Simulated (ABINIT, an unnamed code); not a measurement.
# Calculated records

## Er (P6_3/mmc): from the cell to the phonon bands

It takes space group P6_3/mmc (No. 194, hexagonal). Conventional cell: a = 3.564 Å, b = 3.564 Å, c = 5.564 Å, α = 90.00°, β = 90.00°, γ = 120.00°. Er has 12 Er at 3.46 to 3.56 Å nearest.

```yaml
method: DFT PBE, scalar-relativistic, plane waves, PseudoDojo norm-conserving, 4f in core pseudopotentials
program: ABINIT 10.8.3
settings_of_one_run: cutoff 22 Ha, 9×9×6 k-mesh, nonlocal form Legendre, Gaussian occupations, smearing width 0.01 Ha, tolvrs 1.00e-10, 3×3×2 q-mesh
notes: The files freeze the 4f shell of Er into the core, so its moment is left out. The program’s warnings: ASR/=0 not allowed with q/=0 => ASR reset to 0 locally 
. The base run prints -1.1 GPa, mostly the error of a finite basis; the relaxation, with a smoothed and higher cutoff, had brought the cell to rest. These are harmonic frequencies at zero temperature: anharmonic shifts and linewidths and thermal expansion are left out. Spin-orbit coupling is left out, which can matter for the heavy elements here. In a metal the frequencies hang on the k mesh and the smearing, most of all near Kohn anomalies. The 4f electrons are frozen in the core as for a trivalent ion, so their moments and any magnetic order are left out. Electron-phonon sums were run after this but are left out, since no second program bore their λ out within 30 %; a λ that a log prints is not taken as a result.
space_group_after_relaxation: P6_3/mmc
volume_per_atom: 30.6 Å³
highest_optical_zone_centre_mode_no_lo_to_term: 113.7 cm⁻¹
lowest_optical_zone_centre_mode: 66.9 cm⁻¹
q_mesh: 3×3×2
lowest_mode_on_the_q_mesh_acoustic_ones_at_the_zone_centre_apart: 48.7 cm⁻¹
zero_point_energy_per_atom: 14.7 meV
heat_capacity_at_300_k: 24.6 J/(mol atoms K)
vibrational_entropy_at_300_k: 50.3 J/(mol atoms K)
imaginary_modes_on_the_q_mesh: none
```

Er (P6_3/mmc) is dynamically stable on the 3×3×2 mesh; its spectrum reaches 114 cm⁻¹. At the PBE level the optical modes of Er (P6_3/mmc) at the zone centre run from 67 to 114 cm⁻¹.

Wall times in the study that this comes from, which may hold more runs than are used here (ABINIT, PBE, Er, 2 atoms), on shared hosts:

| run | k-mesh | cutoff | q-mesh | hardware | wall time |
| --- | --- | --- | --- | --- | --- |
| single point | 6×6×4 | 22 Ha | – | 16 MPI ranks of Arm Neoverse V1 | 3.9 s |
| relax cell and atoms | 9×9×6 | 28 Ha | – | 16 MPI ranks of Arm Neoverse V1 | 33 s |
| single point | 9×9×6 | 22 Ha | – | 16 MPI ranks of Arm Neoverse V1 | 6.2 s |
| zone-centre linear response | 9×9×6 | 22 Ha | – | 16 MPI ranks of Arm Neoverse V1 | 23 s |
| phonons by linear response | 9×9×6 | 22 Ha | 3×3×2 | 16 MPI ranks of Arm Neoverse V1 | 7.6 min |
| phonon dispersion | 9×9×6 | 22 Ha | 3×3×2 | 1 thread of Arm Neoverse V1 | 0.51 s |
| phonon density of states | 9×9×6 | 22 Ha | 3×3×2 | 1 thread of Arm Neoverse V1 | 0.55 s |

Each time is that of one step. Some steps read the files of earlier runs, which need not all be listed here.

[Host names and launcher messages were left out of these logs when they were recorded.]

[Logs are printed without paths, hosts, clocks, repeated set-up lines and the standing remarks that a program may print on its own settings, such as how far it seeks lower states.]

[Hosts, paths, dates, database ids (printed as entryN), source tags and the programs' standing remarks are cut or masked in the printed files.]
